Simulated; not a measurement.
# CoSi2: convergence and level of theory in optics

Settings are changed, step by step, from a base run on CoSi2. The cell comes from an older database entry, whose edges can differ from later determinations, mostly by under a per cent.

Program: an electronic-structure code. Level of theory: DFT, PBE, plane-wave PAW, default files, scalar-relativistic, independent-particle optical response without local fields. Results are calculated unless marked as measured.

This is a report of a sequence of runs, with most program output left out.

The database entry behind the starting cell differs from later determinations by our own check (0.1 to 0.3 % short, probably kX units), so it need not match the best structure at ambient conditions.

## Step 1: Set-up

The structure is cubic, space group Fm-3m (No. 225). The conventional cell has a = 5.356 Å, b = 5.356 Å, c = 5.356 Å, α = 90.00°, β = 90.00°, γ = 90.00°. Nearest to Co lie 8 Si at 2.32 Å. Si has 4 Co at 2.32 Å nearest. Farther neighbours are not listed.

## Step 2: Spectrum

With the density converged, the vertical transitions are summed over the zone.

input.yaml reads:

```yaml
crystal:
  lattice:
    - [0.0, 2.678, 2.678]
    - [2.678, 0.0, 2.678]
    - [2.678, 2.678, 0.0]
  atoms:
    - { symbol: Co, position: [0.0, 0.0, 0.0] }
    - { symbol: Si, position: [0.75, 0.75, 0.75] }
    - { symbol: Si, position: [0.25, 0.25, 0.25] }
kpoints:
  mp_grid: { grid: [10, 10, 10] }
scf:
  occupations: { method: fermi_dirac, width: 0.05 }
hamiltonian:
  xc: pbe
  pseudopotentials: { kind: paw }
output:
  optics:
    e_range: [0, 20]
    de: 0.05
    sigma: 0.15
    drude_damping: 0.1
    nscf_kmesh: { grid: [12, 12, 12] }
    bands: { spectra_wanted_up_to: 20 }
```

Started as:

```console
dft run input.yaml --threads 4 --pin off --max-ram 8192MiB --backend cpu --events-out ev --progress --plain --runs-dir out
```

Elapsed: 8.8 s, on 4 threads of Intel Xeon Platinum 8375C at 2.90GHz (Ice Lake), shared host; peak memory 1 GiB; 32 s of CPU time.

This run has no spin polarisation, although Co can carry a moment.

Read-outs, printed or worked out from the files:

| Item | Value |
| --- | --- |
| main peak of the optical conductivity above 1 eV, first axis | 5.394 eV |
| Drude plasma energy, first axis | 6.337 eV |
| bands summed | 35 |
| spectra valid up to | 26.95 eV |
| program's estimate of the k-sum error in Im epsilon | 0.2 % |
| electrons in the f-sum | 13.13 |

The Im ε, any direction has structure finer than the step of the table below, so its rows give means over 1 eV, whole bins alone (the curve runs from 0.3 to 20 eV). Peaks (eV: height): 2.9: 16.8, 5.4: 24.0.

Table of Im ε, any direction by photon energy; means over each step:

```csv
photon energy (eV),"Im ε, any direction"
1,19.7
2,6.75
3,12.9
4,11.1
5,14.8
6,17.4
7,8.72
8,5.79
9,3.54
10,2.43
11,1.92
12,1.39
13,0.941
14,0.753
15,0.616
16,0.558
17,0.447
18,0.361
19,0.351
```

## Step 3: Functional LDA

Another local or semilocal functional on the same cell shows how much of the result is the choice of functional.

This step: DFT, LDA, plane-wave PAW, default files, scalar-relativistic, independent-particle optical response without local fields.

input.yaml, as its differences from that of step 2:

```diff
@@ -14,3 +14,3 @@
 hamiltonian:
-  xc: pbe
+  xc: lda
   pseudopotentials: { kind: paw }
```

The job ended after 13 s (4 threads; peak memory 1.1 GiB).

Read-outs, printed or worked out from the files:

| Property | Result |
| --- | --- |
| main peak of the optical conductivity above 1 eV, first axis | 5.349 eV |
| Drude plasma energy, first axis | 6.372 eV |
| spectra valid up to | 26.79 eV |
| program's estimate of the k-sum error in Im epsilon | 0.05 % |
| electrons in the f-sum | 13.06 |

The Im ε has structure finer than the step of the table below, so its rows give means over 0.5 eV, whole bins alone (the curve runs from 0.3 to 20 eV). Peaks (eV: height): base run 2.90: 16.8, 5.40: 24.0; functional LDA 2.85: 17.5, 5.35: 23.7.

The runs together. The Im ε by photon energy; means over each step:

```csv
photon energy (eV),base run,functional LDA
1.0,12.3,12.1
1.5,5.29,5.44
2.0,6.23,6.57
2.5,11.1,12.1
3.0,14.6,14.4
3.5,9.29,9.07
4.0,11.7,11.9
4.5,11.0,11.4
5.0,12.8,13.9
5.5,20.9,20.3
6.0,18.7,18.6
6.5,11.6,11.1
7.0,8.61,8.34
7.5,7.24,7.07
8.0,5.74,5.58
8.5,4.47,4.33
9.0,3.51,3.42
9.5,2.83,2.78
10.0,2.41,2.38
10.5,2.11,2.08
11.0,1.93,1.91
11.5,1.71,1.69
12.0,1.35,1.34
12.5,1.17,1.16
13.0,0.899,0.885
13.5,0.832,0.824
14.0,0.753,0.746
14.5,0.661,0.659
15.0,0.617,0.617
15.5,0.580,0.578
16.0,0.562,0.559
16.5,0.528,0.529
17.0,0.443,0.442
17.5,0.375,0.377
18.0,0.364,0.363
18.5,0.355,0.360
19.0,0.351,0.351
19.5,0.328,0.318
```

The conductivity's main peak above 1 eV goes from 5.39 to 5.35 eV and the Drude plasma energy along the first axis goes from 6.34 to 6.37 eV, at 1.5 times the base run's time.

## Step 4: Functional r2SCAN

Against step 2, at the same geometry, the functional and the cutoff change.

One rung up from the GGA: a meta-GGA.

This step: DFT, r2SCAN, plane-wave PAW, default files, scalar-relativistic, independent-particle optical response without local fields.

input.yaml, as its differences from that of step 3:

```diff
@@ -14,3 +14,3 @@
 hamiltonian:
-  xc: lda
+  xc: r2scan
   pseudopotentials: { kind: paw }
```

Total energies of two functionals don't compare. The cutoff isn't typed and follows the default for these files.

Elapsed: 13 s, on 4 threads; peak memory 1.1 GiB; 47 s of CPU time.

Read-outs, printed or worked out from the files:

```
main peak of the optical conductivity above 1 eV, first axis : 5.809 eV
Drude plasma energy, first axis                              : 6.452 eV
spectra valid up to                                          : 28.57 eV
program's estimate of the k-sum error in Im epsilon          : 0.2 %
electrons in the f-sum                                       : 13.86
```

The Im ε has structure finer than the step of the table below, so its rows give means over 0.5 eV, whole bins alone (the curve runs from 0.3 to 20 eV). Peaks (eV: height): base run 2.90: 16.8, 5.40: 24.0; functional r2SCAN 3.30: 15.5, 4.45: 11.3, 5.80: 22.

The runs together. Im ε against photon energy; means over each step:

```csv
photon energy (eV),base run,functional r2SCAN
1.0,12.3,13.9
1.5,5.29,4.80
2.0,6.23,4.77
2.5,11.1,6.68
3.0,14.6,12.3
3.5,9.29,12.5
4.0,11.7,9.15
4.5,11.0,10.8
5.0,12.8,8.86
5.5,20.9,14.1
6.0,18.7,18.9
6.5,11.6,16.3
7.0,8.61,11.0
7.5,7.24,8.26
8.0,5.74,6.89
8.5,4.47,5.64
9.0,3.51,4.48
9.5,2.83,3.52
10.0,2.41,2.84
10.5,2.11,2.44
11.0,1.93,2.12
11.5,1.71,1.93
12.0,1.35,1.73
12.5,1.17,1.44
13.0,0.899,1.17
13.5,0.832,0.991
14.0,0.753,0.810
14.5,0.661,0.785
15.0,0.617,0.684
15.5,0.580,0.618
16.0,0.562,0.579
16.5,0.528,0.552
17.0,0.443,0.538
17.5,0.375,0.498
18.0,0.364,0.411
18.5,0.355,0.349
19.0,0.351,0.348
19.5,0.328,0.337
```

The conductivity's main peak above 1 eV goes from 5.39 to 5.81 eV and the Drude plasma energy along the first axis goes from 6.34 to 6.45 eV, at 1.5 times the base run's time.

## Step 5: Cost and result

Times are for 4 threads of Intel Xeon Platinum 8375C at 2.90GHz (Ice Lake), shared host. The runs compared:

```csv
no.,run,"main peak of the optical conductivity above 1 eV, first axis (eV)","Drude plasma energy, first axis (eV)",time,memory (GiB)
1,spectrum,5.394,6.337,8.8 s,1.0
2,functional LDA,5.349,6.372,13 s,1.1
3,functional r2SCAN,5.809,6.452,13 s,1.1
```

## Step 6: Summary of results

```json
{"main peak of the optical conductivity above 1 eV, first axis": "5.39 eV", "Drude plasma energy, first axis": "6.34 eV"}
```

In words: The Drude plasma energy along the first axis moves most in “functional r2SCAN” (+2 %). It changes by under 1 % in “functional LDA”. Along x the bare Drude plasma energy is 6.3 eV; Re ε first rises through zero at 1.73 eV, far lower, because interband transitions screen the carriers. Im ε is 5.6 there, so the loss peak at that energy is weak. In the base run ε includes the program's bounded estimate of what the bands above those summed add. The carriers' damping of 0.1 eV is typed, not computed; at 0.8 eV the carriers give 34 % of Im ε along the first axis; the rest comes from the sum over bands, which at low energy also holds close bands and the noise of the mesh. The run has no spin polarisation; magnetic order or correlation, untested here, could change the spectrum. The Fermi-Dirac width of 0.05 eV acts as an electron temperature of 580 K in the carriers' term.

[Logs are printed without paths, hosts, clocks, repeated set-up lines and the standing remarks that a program may print on its own settings, such as how far it seeks lower states.]

[Hosts, paths, dates, database ids (printed as entryN), source tags and the programs' standing remarks are cut or masked in the printed files.]
